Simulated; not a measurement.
# B_i (void) in SiC (P6_3mc), charge +2, part 2 of 2

Aim: the structure, spin and electronic states of B_i (void) in SiC (P6_3mc) with charge +2. The model is a cell of 108 host atoms with 1 B put in.

Plane-wave PAW DFT, r2SCAN; relaxation and single points of a defect supercell at fixed charge in a uniform background.

So far: Set-up; Relaxing the atoms, r2SCAN.

### 2. Relaxing the atoms, r2SCAN (continued)

Level of this step: plane-wave PAW DFT, r2SCAN; relaxation of all atoms of a defect supercell at fixed charge in a uniform background; PAW set soft_1.

The steps of the relaxation:

| step | energy less that of the first step (eV) | largest force component (eV/Å) |
| --- | --- | --- |
| 1 | 0.0000 | 4.3160 |
| 2 | -4.3140 | 4.2481 |
| 3 | -6.1319 | 3.0895 |
| 4 | -6.6561 | 1.3668 |
| 5 | -6.8192 | 0.2861 |
| 6 | -6.8331 | 0.1212 |
| 7 | -6.8351 | 0.0242 |
| 8 | -6.8353 | 0.0057 |

The atoms that moved most (Å, from the sites as typed, ahead of the random displacement, the mean shift of all atoms taken out):

| atom | dx | dy | dz | length |
| --- | --- | --- | --- | --- |
| B109 | -0.014 | 0.008 | -0.677 | 0.678 |
| Si74 | -0.121 | -0.067 | -0.096 | 0.168 |
| Si14 | -0.003 | 0.138 | -0.096 | 0.168 |
| Si2 | 0.104 | -0.060 | -0.093 | 0.152 |
| C8 | -0.006 | 0.113 | 0.028 | 0.116 |
| C56 | -0.101 | -0.051 | 0.027 | 0.116 |
| C20 | 0.084 | -0.048 | 0.032 | 0.102 |
| Si5 | -0.005 | 0.017 | 0.083 | 0.085 |

The largest force component ends at 0.0057 eV/Å, within the tolerance of 0.02 eV/Å. The energy fell by 6.84 eV, counted from the randomly displaced start.

Neighbours of B109 at the end:

| atom | distance (Å) |
| --- | --- |
| C20 | 1.681 |
| C8 | 1.690 |
| C56 | 1.690 |
| Si74 | 2.149 |
| Si14 | 2.150 |
| Si2 | 2.153 |
| Si17 | 2.449 |
| Si5 | 2.459 |
| Si53 | 2.459 |

### 3. Levels and charges at this geometry

Defect states can disperse in a cell of this size, so the energy is taken again at a 2×2×2 shifted mesh, on the relaxed structure. This run also reports how far each state near the gap is spread, and the spin density at the nuclei.

The sampling is now a 2×2×2 shifted mesh.

File qp2_M1.point/input.yaml:

```yaml
crystal:
  checkpoint: "../qp2_M1.relax.run"
  host: checkpoint
total_charge: 2
basis:
  ecutwfc: 500
  xc_grid: 2
hamiltonian:
  xc: r2scan
  pseudopotentials: { kind: paw, paw: { folder: soft_1 } }
kpoints:
  mp_grid: { grid: [2, 2, 2], shift: [0.5, 0.5, 0.5] }
magnetization:
  spin_polarized: true
  initial_magnetization: 1
  spin_locking: { lock_magnetization: hard }
scf:
  occupations: { method: fermi_dirac, width: 0.01 }
  max_iter: 80
output:
  forces: true
  eigenvalues: true
  charged_corrections:
    epsilon: [7.09, 7.09, 7.35]
    static_epsilon: [10.43, 10.43, 10.95]
    defect_position: [0.111111, 0.222222, 0.437048]
  eigenstates: { localisation: true }
  populations: true
  efg: {}
checkpoint:
  read: "../qp2_M1.relax.run"
  write: "../qp2_M1.point.run"
  compress: false
  write_wavefunctions: false
  write_every: 100000
```

Command:

```console
> dft run input.yaml --threads 4 --pin off --max-ram 15073MiB --backend cpu --events-out ev --progress --plain --runs-dir out
```

Numbers of over 12 decimals in the logs are rounded to 6 here.

Output:

```text
[...]
crystal.checkpoint: the structure is that of <dir>, a `relax` run, at its step 8: its result, under r2scan at a charge of 2 e; 109 atoms read, 0 with a starting moment; crystal.structure_sha256 for this input is
[...]
Crystal: 109 atoms, lattice volume = 1116.095 Å³
Basis set: ecut = 500 eV, 28399 PW (Γ), exchange–correlation on 144×144×240 points (8 copies of the dense FFT grid, shifted against one another)
Bands: 326, of which v1, the nominal top of the filled ones, is band 217 counted from 1 (216 counted from 0)
Symmetry: 1 space group operations
[...]
k-points: 4 of 8 (time reversal used)
[...]
Stability of the state it starts from, as read at its close in the collinear treatment: not read, because the mixer in use, unlike msr1, does not test its closes by its own steps (another_mixer); its run was given moments
Starting moments: Σ|m| = 1 μB on 109 of 109 sites; this step starts from the density that it was given
[...]
SCF iter  10: F=-48304.760776 eV  HF=-48304.760776 eV  |F-HF|=2.34e-9  |Δ(HF+E_count)|=   1.12e-8  Δρ=6.28e-7 (↑6.28e-7 ↓6.22e-7)  dr2=1.13e-8  dr2_τ=5.53e-11  dr2_m=3.55e-10  M=1.000 μB ∫|m|=1.192 μB  ethr=1.15e-11  ⟨swp⟩=3.5  Hψ=6106  notcnv=0
SCF 1 converged in 10 iterations: F = -48304.760776 eV  dr2 = 1.13e-8
[...]
this state was not tested for a lower state beside it, because the mixer in use, unlike msr1, does not test its closes by its own steps (another_mixer; see scf.mixing.algorithm and scf.lower_state_search)
SCF converged after 10 iterations
Magnetization: 1.0000 μB (217.0000 up, 216.0000 down)
Absolute magnetization: 1.1955 μB (∫|ρ↑−ρ↓|, with the PAW one-centre terms)
[...]
Per-site moments (μB) at R_I (Å): [(0.000156682, 0.775243), (5.1319321816202885e-5, 0.752640), (0.000325282, 0.774750), [... 106 left out ...]
Free energy (F): -48304.760776 eV
[...]
Internal energy: -48304.760776 eV  (E = F + TS)
E sigma→0 (E₀):  -48304.760776 eV
Fermi energy:    10.867654 (↑ 11.029614, ↓ 10.518168) eV
[...]
--- Forces (eV/Å), atoms counted from 1 ---
  atom   1  Si     0.04251761    -0.02268441     0.03297235
  atom   2  Si     0.03643094    -0.01936818     0.00668144
  [... 2 atoms left out ...]
  atom   5  Si     0.05134684     0.01500285     0.00984289
  [... 2 atoms left out ...]
  atom   8  C     -0.04677340     0.15932078     0.05132403
  [... 2 atoms left out ...]
  atom  11  C     -0.03322439     0.01207196    -0.00806809
  [... 5 atoms left out ...]
  atom  17  Si     0.07184641    -0.04170239     0.03333469
  [... 2 atoms left out ...]
  atom  20  C      0.17867130    -0.10563603    -0.05767601
  [... 2 atoms left out ...]
  atom  23  C     -0.02826417     0.01261032    -0.03974379
  [... 29 atoms left out ...]
  atom  53  Si     0.01480883    -0.04961678     0.00859378
  [... 2 atoms left out ...]
  atom  56  C     -0.15950313    -0.04176911     0.06366561
  [... 26 atoms left out ...]
  atom  83  C     -0.03143332     0.01977958    -0.03888667
  [... 25 atoms left out ...]
  atom 109  B      0.06206617    -0.03254759     0.01358790
  max |Σ_I F_I| component: 1.49e-2 eV/Å
--- PAW observables at the nuclei: V_zz in 10²¹ V/m², potentials from the cell's mean, atoms counted from 1 ---
  [... 8 lines on atoms farther from the defect left out ...]
  atom   5  Si V_zz =    +3.501948   η = 0.0781   by run symmetry: allowed
            electrostatic potential = -1361.257992 V   contact ρ = 12851.014829 e/Å³   contact ρ_s (e/Å³): all electrons +0.326613, valence +0.332749
  [... 4 lines on atoms farther from the defect left out ...]
  atom   8  C  V_zz =    +1.403464   η = 0.0411   by run symmetry: allowed
[...]
atom  11  C  V_zz =    -0.120856   η = 0.8723   by run symmetry: allowed
[...]
atom  17  Si V_zz =    +3.487132   η = 0.0500   by run symmetry: allowed
[...]
atom  20  C  V_zz =    +1.363564   η = 0.0518   by run symmetry: allowed
[...]
atom  23  C  V_zz =    -0.165870   η = 0.7925   by run symmetry: allowed
[...]
atom  53  Si V_zz =    +3.507010   η = 0.0802   by run symmetry: allowed
[...]
atom  56  C  V_zz =    +1.403900   η = 0.0383   by run symmetry: allowed
[...]
atom  83  C  V_zz =    -0.165746   η = 0.7990   by run symmetry: allowed
[...]
atom 109  B  V_zz =    -0.860798   η = 0.0460   by run symmetry: allowed
[...]
F Makov-Payne    = n/a  (the rows are of the electrons' constant alone; dft place-levels tells what screens the charge)
[...]
--- Band table (eV; the first three rows and the last of 8) ---
[...]
[... further k-points left out ...]
--- Löwdin populations: 109 sites ---
  site symbol       q [e]    m [muB]
     0     Si      2.9179     0.0006
     1     Si      2.8311    -0.0006
  [... 2 atoms left out ...]
     4     Si      2.9093     0.0149
  [... 2 atoms left out ...]
     7      C      4.8271     0.0279
  [... 2 atoms left out ...]
    10      C      4.9659     0.0133
  [... 5 atoms left out ...]
    16     Si      2.9078     0.0143
  [... 2 atoms left out ...]
    19      C      4.8236     0.0298
  [... 2 atoms left out ...]
    22      C      4.9660     0.0141
  [... 29 atoms left out ...]
    52     Si      2.9095     0.0149
  [... 2 atoms left out ...]
    55      C      4.8273     0.0280
  [... 26 atoms left out ...]
    82      C      4.9660     0.0142
  [... 25 atoms left out ...]
   108      B      3.0550     0.5427
  spilling = 0.010260 (of n_electrons = 433.000000)
```

Run time: 7.1 min. Hardware: 4 threads of Arm Neoverse V2, shared host; peak memory 9.2 GiB.

In the SCF lines HF is the Harris–Foulkes energy and dr2 the Hartree energy of the density residual, in eV; the loop may stop once dr2 is under the threshold and the program's other checks hold. Hψ counts applications of the Hamiltonian.

Under r2SCAN at a 2×2×2 shifted mesh the largest force component on this structure is 0.18 eV/Å, so it isn't at rest in these settings.

From eigenstates.tsv, first k-point; energies on the run's zero. The participation number counts the atoms that a state is spread over, of 109; bands count from 0.

| spin | band | energy (eV) | occupation | participation | largest share on | share |
| --- | --- | --- | --- | --- | --- | --- |
| down | 210 | 8.832 | 1.00 | 60.3 | C7 | 0.04 |
| down | 211 | 8.853 | 1.00 | 56.3 | C67 | 0.03 |
| down | 212 | 9.022 | 1.00 | 67.3 | C19 | 0.03 |
| down | 213 | 9.063 | 1.00 | 64.4 | C33 | 0.04 |
| down | 214 | 9.168 | 1.00 | 69.8 | C67 | 0.03 |
| down | 215 | 9.296 | 1.00 | 55.7 | C43 | 0.03 |
| down | 216 | 11.543 | 0.00 | 13.1 | B109 | 0.24 |
| down | 217 | 12.116 | 0.00 | 57.4 | Si86 | 0.04 |
| down | 218 | 12.314 | 0.00 | 63.1 | Si86 | 0.04 |
| down | 219 | 12.572 | 0.00 | 67.0 | Si53 | 0.03 |
| down | 220 | 12.664 | 0.00 | 84.4 | Si65 | 0.02 |
| up | 211 | 8.851 | 1.00 | 56.3 | C103 | 0.03 |
| up | 212 | 9.007 | 1.00 | 64.9 | C19 | 0.04 |
| up | 213 | 9.056 | 1.00 | 63.9 | C33 | 0.04 |
| up | 214 | 9.161 | 1.00 | 70.0 | C67 | 0.03 |
| up | 215 | 9.290 | 1.00 | 54.0 | C43 | 0.03 |
| up | 216 | 10.272 | 1.00 | 9.3 | B109 | 0.29 |
| up | 217 | 12.078 | 0.00 | 52.6 | Si86 | 0.05 |
| up | 218 | 12.236 | 0.00 | 61.7 | Si86 | 0.03 |
| up | 219 | 12.555 | 0.00 | 67.2 | Si53 | 0.03 |
| up | 220 | 12.628 | 0.00 | 80.5 | Si17 | 0.02 |
| up | 221 | 12.905 | 0.00 | 92.9 | Si14 | 0.03 |

Under r2SCAN at the first k-point of a 2×2×2 shifted mesh, the highest filled state is spin up, spread over 9 of 109 atoms, and the lowest empty one, 1.27 eV above it, is spin down, spread over 13 of 109 atoms.

Valence electrons by atom (Löwdin), nearest atoms first, with the excess over far atoms of the same element, which can also hold differences between inequivalent host sites (the log counts sites from 0):

| atom | distance from the centre (Å) | electrons | excess |
| --- | --- | --- | --- |
| B109 | 0.68 | 3.055 | - |
| C8 | 1.90 | 4.827 | -0.142 |
| C56 | 1.90 | 4.827 | -0.142 |
| C20 | 1.91 | 4.824 | -0.146 |
| Si5 | 2.04 | 2.909 | -0.018 |
| Si53 | 2.04 | 2.909 | -0.018 |
| Si17 | 2.05 | 2.908 | -0.019 |
| C11 | 2.41 | 4.966 | -0.003 |

The largest moments in the atoms' spheres: B109 0.19, C95 0.02, C107 0.02, C59 0.02, C20 0.02, C56 0.02 μB.

Isotropic hyperfine couplings from the contact spin densities (Fermi contact term with core polarisation, no dipolar part), the largest:

| atom | isotope | distance from the centre (Å) | contact spin density (e/Å³) | A (MHz) |
| --- | --- | --- | --- | --- |
| B109 | 11B | 0.68 | 1.47 | 313.1 |
| Si5 | 29Si | 2.04 | 0.327 | -43.0 |
| Si53 | 29Si | 2.04 | 0.326 | -43.0 |
| Si17 | 29Si | 2.05 | 0.302 | -39.8 |
| Si98 | 29Si | 3.90 | 0.202 | -26.6 |
| Si50 | 29Si | 3.90 | 0.201 | -26.5 |
| C95 | 13C | 3.90 | 0.159 | 26.5 |
| C107 | 13C | 3.89 | 0.159 | 26.5 |
| C59 | 13C | 3.89 | 0.159 | 26.4 |
| Si86 | 29Si | 3.91 | 0.193 | -25.4 |

From the caveats of place-levels on the r2SCAN run of this state at a 2×2×2 shifted mesh, each cut to its opening words:

- charge +2 (1 μB): it parts from the run at its places by a charge that spreads by about 2.1 Å along one vector (1.4 Å or more is wide), by its potential at epsilon [7.09, 7.09, [...]
- charge +2 (1 μB): flagged: stability check not made

### 4. Summary of results

```yaml
charge: +2
total_moment: 1.00 μB, locked in the input
energy_gained_in_the_first_finished_relaxation_of_this_state_as_set_up: 6.84 eV, from the start as set up
largest_displacement_from_the_places_given_at_the_start: 0.68 Å
neighbours_of_b109: C 1.68, C 1.69, C 1.69, Si 2.15, Si 2.15, Si 2.15 Å
correction_by_place_levels_image_charge_and_alignment_r2scan: 0.80 eV
highest_filled_state_at_the_first_k_point: spin up, spread over 9 of 109 atoms
lowest_empty_state_at_the_first_k_point: 1.27 eV above it, spin down, spread over 13 of 109 atoms
```

What this shows: At charge +2 the cell relaxes by 6.84 eV from its start (a figure that depends in part on that start) in its first finished relaxation; after the last one (r2SCAN) atoms stand up to 0.68 Å from the places given at the start; at the first k-point the highest filled state is spread over 9 of 109 atoms and the lowest empty one lies 1.27 eV above it. place-levels (r2SCAN) holds charge +2 at 1 μB, and puts (+2/+1) at 1.03 eV above the valence top, with a gap of 2.37 eV. The energy fell by 6.835 eV from the randomly displaced start; against the sites as typed, B109 ends farthest off, by 0.68 Å, once the mean shift is taken out. B109 ends 0.68 Å from where it was put, so the defect's name tells the start alone. Against a neutral run at the same places, place-levels reads the difference in charge as wide (2.08 Å where it is widest against the cell, wide from 1.39 Å); the carrier so read can be that of either run. What this leaves open: r2SCAN makes the gap too small and tends to spread out bound carriers; force components of up to 0.18 eV/Å remain in a run at the final settings.

[Logs are printed without paths, hosts, clocks, repeated set-up lines and the standing remarks that a program may print on its own settings, such as how far it seeks lower states.]

[Hosts, paths, dates, database ids (printed as entryN), source tags and the programs' standing remarks are cut or masked in the printed files.]

[A defect's name tells the site on which it was built; relaxed atoms can leave that site.]

[For some hosts the program warned that the k-mesh of the response run may be too coarse for force constants and the static dielectric constant; such warnings are not shown here.]
